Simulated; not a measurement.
# YbP: which magnetic order is lowest, part 2 of 2

Aim: find out whether YbP carries moments, and which collinear order costs least.

Plane-wave spin-polarised DFT; first run at PBE with U = 6 eV on Yb f; each input names its own settings.

So far, largest site moment (μB): step 2 (start 1: ferro +) 0.701; step 3 (run 2 (antiferro q=(0,1/2,1/2) +−)) 0.693; step 4 (start 3: antiferro q=(0,0,1/2) +−) 0.688.

**5. Start 4: antiferro q=(0,1/2,1/2) +−**

Level of this step: PBE with U = 6 eV on Yb f; plane-wave spin-polarised DFT, collinear, default PAW files, self-consistent single point.

The density is converged from the given moments; the state reached depends on that start.

An open shell under U can end in several orbital states, so this order is run again from the occupation matrices of the lowest run so far.

input.yaml

```yaml
crystal:
  lattice:
    - [0.0, 2.77575, 2.77575]
    - [5.5515, 0.0, 5.5515]
    - [5.5515, 2.77575, 2.77575]
  atoms:
    - { symbol: Yb, position: [0.5, 0.0, 0.5], spin: 1.0 }
    - { symbol: Yb, position: [0.5, 0.5, 0.5], spin: -1.0 }
    - { symbol: P, position: [0.0, 0.0, 0.0] }
    - { symbol: P, position: [0.0, 0.5, 0.0] }
magnetization:
  spin_polarized: true
kpoints:
  mp_grid: { grid: [14, 7, 14] }
hamiltonian:
  xc: pbe
  hubbard:
    occupation_matrices:
      a0_more:
        matrix:
          - [0.9976, 0.0, 0.0, 0.0, 0.0, 0.0, 0.0]
          - [0.0, 0.9979, 0.0, 0.0, 0.0, 0.0002, 0.0]
          - [0.0, 0.0, 0.9979, 0.0, 0.0, 0.0, -0.0002]
          - [0.0, 0.0, 0.0, 0.998, 0.0, 0.0, 0.0]
          - [0.0, 0.0, 0.0, 0.0, 0.998, 0.0, 0.0]
          - [0.0, 0.0002, 0.0, 0.0, 0.0, 0.9978, 0.0]
          - [0.0, 0.0, -0.0002, 0.0, 0.0, 0.0, 0.9978]
      a0_less:
        matrix:
          - [0.7755, -0.1361, -0.1361, 0.0001, 0.0404, 0.1755, -0.1757]
          - [-0.1361, 0.9143, -0.0835, 0.0001, 0.0248, 0.108, -0.1078]
          - [-0.1361, -0.0835, 0.9142, 0.0, 0.0248, 0.1077, -0.1081]
          - [0.0001, 0.0001, 0.0, 0.998, 0.0, -0.0001, 0.0001]
          - [0.0404, 0.0248, 0.0248, 0.0, 0.9907, -0.032, 0.032]
          - [0.1755, 0.108, 0.1077, -0.0001, -0.032, 0.8587, 0.1391]
          - [-0.1757, -0.1078, -0.1081, 0.0001, 0.032, 0.1391, 0.8584]
    sites:
      - { site: 0, l: f, u_eff: 6.0, starting_ns: [{ spin: up, occupation_matrix: a0_more }, { spin: down, occupation_matrix: a0_less }] }
      - { site: 1, l: f, u_eff: 6.0, starting_ns: [{ spin: up, occupation_matrix: a0_less }, { spin: down, occupation_matrix: a0_more }] }
scf:
  occupations: { method: fermi_dirac, width: 0.1 }
  lower_state_search: "off"
checkpoint:
  write: ground.run
  compress: false
  write_wavefunctions: false
  write_every: 100000
```

Command:

```console
> dft run input.yaml --threads 2 --pin off --max-ram 5120MiB --backend cpu --events-out ev --progress --plain --runs-dir out
```

Numbers of over 12 decimals in the logs are rounded to 6 here.

Log:

```text
[...]
Crystal: 4 atoms, lattice volume = 85.546 Å³
Basis set: ecut = 420 eV, 1715 PW (Γ)
Bands: 36, of which v1, the nominal top of the filled ones, is band 29 counted from 1 (28 counted from 0)
Symmetry: 2 space group operations
k-points: 688 of 1372
[...]
Starting moments: Σ|m| = 2 μB on 2 of 4 sites
[...]
Free energy (F): -29104.205076 eV
[...]
Internal energy: -29104.070970 eV  (E = F + TS)
E sigma→0 (E₀):  -29104.138023 eV
Entropy (-TS):   -0.134107 eV (-33.527 meV/atom)
Fermi energy:    11.486285 eV
[...]
--- Specified on-site occupations, and those of the state reported ---
  electrons in the specified blocks: 26.5896 specified, 26.5945 found
[...]
Occupation matrices written to <dir>
[key lines of the parts left out:]
SCF converged after 25 iterations
Magnetization: 0.0000 μB (29.0000 up, 29.0000 down)
```

Elapsed: 2.6 min, on 2 threads of Arm Neoverse V2, shared host; peak memory 3 GiB; 5.2 min of CPU time.

The run ends antiferromagnetic, with moments up to 0.693 μB, 1.26 meV an atom below the first run in free energy.

It ends on the same state as the earlier run of this order.

**6. Run 5 (ferro +)**

An open shell under U can end in several orbital states, so this order is run again from the occupation matrices of the lowest run so far.

Changes to input.yaml since step 5:

```diff
@@ -3,9 +3,7 @@
     - [0.0, 2.77575, 2.77575]
-    - [5.5515, 0.0, 5.5515]
-    - [5.5515, 2.77575, 2.77575]
+    - [2.77575, 0.0, 2.77575]
+    - [2.77575, 2.77575, 0.0]
   atoms:
-    - { symbol: Yb, position: [0.5, 0.0, 0.5], spin: 1.0 }
-    - { symbol: Yb, position: [0.5, 0.5, 0.5], spin: -1.0 }
+    - { symbol: Yb, position: [0.5, 0.5, 0.5], spin: 1.0 }
     - { symbol: P, position: [0.0, 0.0, 0.0] }
-    - { symbol: P, position: [0.0, 0.5, 0.0] }
 magnetization:
@@ -13,3 +11,3 @@
 kpoints:
-  mp_grid: { grid: [14, 7, 14] }
+  mp_grid: { grid: [14, 14, 14] }
 hamiltonian:
@@ -38,3 +36,2 @@
       - { site: 0, l: f, u_eff: 6.0, starting_ns: [{ spin: up, occupation_matrix: a0_more }, { spin: down, occupation_matrix: a0_less }] }
-      - { site: 1, l: f, u_eff: 6.0, starting_ns: [{ spin: up, occupation_matrix: a0_less }, { spin: down, occupation_matrix: a0_more }] }
 scf:
```

Log:

```text
[...]
Σ components = -14552.100013   (vs F -14552.100013, Δ=0.00e0)
--- Specified on-site occupations, and those of the state reported ---
  electrons in the specified blocks: 13.2948 specified, 13.2927 found
  site 0 (l=f) ↓: largest change of an orbital's occupation 0.0073; electrons 6.3098 specified, 6.3054 found; spectral distance 0.0074
  site 0 (l=f) ↑: largest change of an orbital's occupation 0.0007; electrons 6.9850 specified, 6.9874 found; spectral distance 0.0012
Occupation matrices written to <dir>
[key lines of the parts left out:]
SCF converged after 23 iterations
Magnetization: 0.7282 μB (14.8641 up, 14.1359 down)
Free energy (F): -14552.100013 eV
Fermi energy:    11.492934 eV
```

Run time: 2.8 min. Hardware: 2 threads; peak memory 2 GiB.

The run was cut off at the time limit after its SCF loop had closed; no result of it is taken.

**7. The states side by side**

Lowest of the starts tried; no proof of the ground state. Ranking, by row:

| typed order | final state | order kept | energy over the lowest (meV an atom) | energy (meV a magnetic atom) | largest moment (μB) | net moment (μB a cell) | atoms |
| --- | --- | --- | --- | --- | --- | --- | --- |
| antiferro q=(0,0,1/2) +- | antiferromagnetic | yes | 0 | 0 | 0.688 | 0 | 4 |
| antiferro q=(0,1/2,1/2) +- | antiferromagnetic | yes | 0.731 | 1.462 | 0.693 | 0 | 4 |
| ferro + | ferromagnetic | yes | 1.994 | 3.987 | 0.701 | 0.728 | 2 |

**8. Outcome**

| Quantity | Value |
| --- | --- |
| lowest state found | antiferromagnetic (typed antiferro q=(0,0,1/2) +−) |
| largest site moment in that state | 0.688 μB |
| net moment a cell in that state | 0 μB |
| next state | antiferromagnetic, 1.46 meV a magnetic atom higher |

What this shows: Of the runs that finished, the antiferromagnetic state from the start «antiferro q=(0,0,1/2) +−» lies lowest, with moments up to 0.688 μB, 1.5 meV a magnetic atom below the next, another antiferromagnetic state. The two lowest states lie so close that the mesh, the functional or spin–orbit coupling could swap them. The moments on Yb change by no more than 2 % between the orders, so they keep their size. These are free energies at a smearing of 0.1 eV.

To bear in mind: Only free energies at a smearing of 0.1 eV are compared; with states at the Fermi level the differences shift at zero width. Only the starts of this study were tried, which is no proof of the ground state: further patterns and wavevectors are not in the ranking. The cell is a database entry; whether it is the phase that this substance takes at low temperature was not checked, so the results belong to this structure alone. The program's own search for lower states was off in the run that this rests on. Compounds of Ce, Sm and Yb can be of mixed valence; a U then imposes a local moment that the real crystal need not have. Open f shells have many stationary orbital fillings and no spin–orbit coupling acts here, so the state need not be the lowest and spin-only moments miss the orbital part.

[Logs and program files are shortened in this print: banners, set-up blocks, solver, clock and traceback lines can be left out without a mark of their own.]

[Logs are printed without paths, hosts, clocks, repeated set-up lines and the standing remarks that a program may print on its own settings, such as how far it seeks lower states.]

[Hosts, paths, dates, database ids (printed as entryN), source tags and the programs' standing remarks are cut or masked in the printed files.]

[Where a cell is said to come from a database of computed structures, the database is the Materials Project.]
